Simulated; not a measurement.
# V_Ga in Ga2O3 (R-3c), charge −3, part 2 of 2

One charge state (−3) of a vacancy in Ga2O3 (R-3c), run in a cell of 80 host atoms with 1 Ga taken out.

Plane-wave PAW DFT, PBEsol; relaxation and single points of a defect supercell at fixed charge in a uniform background.

So far: Starting point; Geometry, PBEsol.

## 3. Levels and charges at this geometry

Level of this step: plane-wave PAW DFT, PBEsol; single point of a charged defect supercell on the structure relaxed with PBEsol; PAW set soft_1.

Defect states can disperse in a cell of this size, so the energy is taken again at a 2×2×2 shifted mesh, on the relaxed structure. This run also reports how far each state near the gap is spread.

The sampling is now a 2×2×2 shifted mesh.

The input, qm3.point/input.yaml:

```yaml
crystal:
  checkpoint: "../qm3.relax.run"
  host: checkpoint
total_charge: -3
basis:
  ecutwfc: 420
  xc_grid: 2
hamiltonian:
  xc: pbesol
  pseudopotentials: { kind: paw, paw: { folder: soft_1 }, xc_functional: pbe }
kpoints:
  mp_grid: { grid: [2, 2, 2], shift: [0.5, 0.5, 0.5] }
scf:
  occupations: { method: fermi_dirac, width: 0.01 }
  max_iter: 60
output:
  forces: true
  eigenvalues: true
  charged_corrections:
    epsilon: [4.48, 4.48, 4.34]
    static_epsilon: [13.08, 13.08, 18.82]
    defect_position: [0.572138, 0.572138, 0.572138]
  eigenstates: { localisation: true }
  populations: true
checkpoint:
  read: "../qm3.relax.run"
  write: "../qm3.point.run"
  compress: false
  write_wavefunctions: false
  write_every: 100000
```

On the command line:

```
$ dft run input.yaml --threads 8 --pin off --max-ram 15073MiB --backend cpu --events-out ev --progress --plain --runs-dir out
```

Numbers of over 12 decimals in the logs are rounded to 6 here.

The program printed:

```text
[...]
Warning: at least one further symmetry operation maps every atom of the structure, as the run holds it, onto an atom to within 2.78e-5 (fractional), and is not used: no operation is sought that the atoms, as the run holds them, miss by more than 2.00e-5, [...]
crystal.checkpoint: the structure is that of <dir>, a `relax` run, at its step 6: its result, under pbesol at a charge of -3 e; 79 atoms read, 0 with a starting moment; crystal.structure_sha256 for this input is
[...]
Crystal: 79 atoms, lattice volume = 776.784 Å³
Basis set: ecut = 420 eV, 15215 PW (Γ), exchange–correlation on 144×144×144 points (8 copies of the dense FFT grid, shifted against one another)
Bands: 426, of which v1, the nominal top of the filled ones, is band 347 counted from 1 (346 counted from 0)
Symmetry: 1 space group operations
[...]
k-points: 4 of 8 (time reversal used)
[...]
SCF iter   7: F=-142954.898418 eV  HF=-142954.898418 eV  |F-HF|=3.93e-8  |Δ(HF+E_count)|=   7.50e-8  Δρ=2.71e-6  dr2=4.57e-8  ethr=1.44e-11  ⟨swp⟩=5.5  Hψ=6047  notcnv=0
SCF 1 converged in 7 iterations: F = -142954.898418 eV  dr2 = 4.57e-8
[...]
SCF converged after 7 iterations
Free energy (F): -142954.898418 eV
[...]
Internal energy: -142954.898418 eV  (E = F + TS)
E sigma→0 (E₀):  -142954.898418 eV
Fermi energy:    10.497582 eV
[...]
--- Forces (eV/Å), atoms counted from 1 ---
  atom   1  Ga     0.00073164     0.00039837    -0.00260317
  atom   2  Ga     0.00037330    -0.00042549    -0.00104386
  [... 8 atoms left out ...]
  atom  11  Ga    -0.00554621     0.01013131    -0.00967834
  [... 9 atoms left out ...]
  atom  21  Ga     0.01115922    -0.00097454    -0.01166647
  [... 13 atoms left out ...]
  atom  35  O      0.00748505     0.01942105     0.01945240
  [... 3 atoms left out ...]
  atom  39  O      0.02480845     0.01683902    -0.00711307
  [... 1 atom left out ...]
  atom  41  Ga    -0.00723669    -0.00946493    -0.01082841
  [... 15 atoms left out ...]
  atom  57  O     -0.01879758    -0.00332466     0.01970641
  [... 2 atoms left out ...]
  atom  60  O     -0.02598517     0.01300800    -0.00664216
  [... 5 atoms left out ...]
  atom  66  O      0.01232197    -0.01538454     0.01896125
  [... 1 atom left out ...]
  atom  68  O      0.00309959    -0.02948503    -0.00656078
  [... 4 atoms left out ...]
  atom  73  Ga     0.00149271    -0.00085025    -0.00140993
  [... 6 atoms left out ...]
  max |Σ_I F_I| component: 1.24e-5 eV/Å
[...]
F Makov-Payne    = n/a  (the rows are of the electrons' constant alone; dft place-levels tells what screens the charge)
[...]
--- Band table (eV) ---
[...]
[... further k-points left out ...]
--- Löwdin populations: 79 sites ---
  site symbol       q [e]
     0     Ga     11.9984
     1     Ga     12.0109
  [... 8 atoms left out ...]
    10     Ga     11.9951
  [... 9 atoms left out ...]
    20     Ga     11.9951
  [... 13 atoms left out ...]
    34      O      6.6806
  [... 3 atoms left out ...]
    38      O      6.6801
  [... 1 atom left out ...]
    40     Ga     11.9951
  [... 15 atoms left out ...]
    56      O      6.6806
  [... 2 atoms left out ...]
    59      O      6.6801
  [... 5 atoms left out ...]
    65      O      6.6806
  [... 1 atom left out ...]
    67      O      6.6801
  [... 4 atoms left out ...]
    72     Ga     11.9990
  [... 6 atoms left out ...]
  spilling = 0.002664 (of n_electrons = 694.000000)
```

Wall time 75 s (8 threads of Arm Neoverse V1, shared host); peak memory 6.1 GiB.

The column dr2 measures how far the density is from self-consistency, as an energy; F and HF (Harris–Foulkes) agree once it is small.

Under PBEsol at a 2×2×2 shifted mesh the largest force component on this structure is 0.04 eV/Å.

From eigenstates.tsv, first k-point; energies on the run's zero. The participation number counts the atoms that a state is spread over, of 79; bands count from 0.

```
spin  band  energy (eV)  occupation  participation  largest share on  share
both   341        8.604        2.00           16.3               O35   0.13
both   342        8.786        2.00           13.9               O68   0.14
both   343        8.790        2.00            8.1               O60   0.20
both   344        8.797        2.00            9.6               O60   0.18
both   345        9.115        2.00            6.6               O57   0.22
both   346        9.131        2.00            7.5               O66   0.21
both   347       11.858        0.00           78.0               Ga3   0.02
both   348       13.658        0.00           77.7               Ga2   0.02
both   349       14.713        0.00           61.5              Ga14   0.04
both   350       14.720        0.00           42.0               Ga3   0.08
both   351       14.724        0.00           64.6              Ga44   0.03
```

Under PBEsol at the first k-point of a 2×2×2 shifted mesh, the highest filled state is spread over 8 of 79 atoms, and the lowest empty one, 2.73 eV above it, is spread over 78 of 79 atoms.

Valence electrons by atom (Löwdin), nearest atoms first, with the excess over far atoms of the same element, which can also hold differences between inequivalent host sites (the log counts sites from 0):

```
atom  distance from the centre (Å)  electrons  excess
 O57                          2.06      6.681   0.017
 O66                          2.06      6.681   0.017
 O35                          2.06      6.681   0.017
 O60                          2.22      6.680   0.017
 O39                          2.22      6.680   0.017
 O68                          2.22      6.680   0.017
Ga73                          2.61     11.999  -0.009
Ga41                          2.76     11.995  -0.013
```

From the caveats of place-levels on the PBEsol run of this state at a 2×2×2 shifted mesh, each cut to its opening words:

- charge −3: it parts from the run at its places by a charge that spreads by about 2.5 Å along one vector (1.4 Å or more is wide), by its potential at epsilon [4.48, 4.48, [...]

## 4. What came out

| Item | Value |
| --- | --- |
| charge | −3 |
| total moment | none, the run has no spin polarisation |
| energy gained in the first finished relaxation of this state as set up | 4.76 eV, from the randomly displaced start |
| largest displacement from the ideal sites | 0.23 Å |
| atoms nearest to the centre | O 2.06, O 2.06, O 2.06, O 2.22, O 2.22, O 2.22 Å |
| highest filled state at the first k-point | spread over 8 of 79 atoms |
| lowest empty state at the first k-point | 2.73 eV above it, spread over 78 of 79 atoms |

**Reading.** At charge −3 the cell relaxes by 4.76 eV from its start (a figure that depends in part on that start) in its first finished relaxation; after the last one (PBEsol) atoms stand up to 0.23 Å from the ideal sites; at the first k-point the highest filled state is spread over 8 of 79 atoms and the lowest empty one lies 2.73 eV above it. place-levels (PBEsol) holds charge −3 at 0 μB, and puts (−2/−3) at 1.17 eV above the valence top, with a gap of 2.70 eV. The energy fell by 4.764 eV from the randomly displaced start; against the sites as typed, Ga73 ends farthest off, by 0.23 Å, once the mean shift is taken out. Against a neutral run at the same places, place-levels reads the difference in charge as wide (2.49 Å where it is widest against the cell, wide from 1.43 Å); the carrier so read can be that of either run. Limits: PBEsol makes the gap too small and tends to spread out bound carriers.

[Logs are printed without paths, hosts, clocks, repeated set-up lines and the standing remarks that a program may print on its own settings, such as how far it seeks lower states.]

[Hosts, paths, dates, database ids (printed as entryN), source tags and the programs' standing remarks are cut or masked in the printed files.]

[A defect's name tells the site on which it was built; relaxed atoms can leave that site.]

[For some hosts the program warned that the k-mesh of the response run may be too coarse for force constants and the static dielectric constant; such warnings are not shown here.]
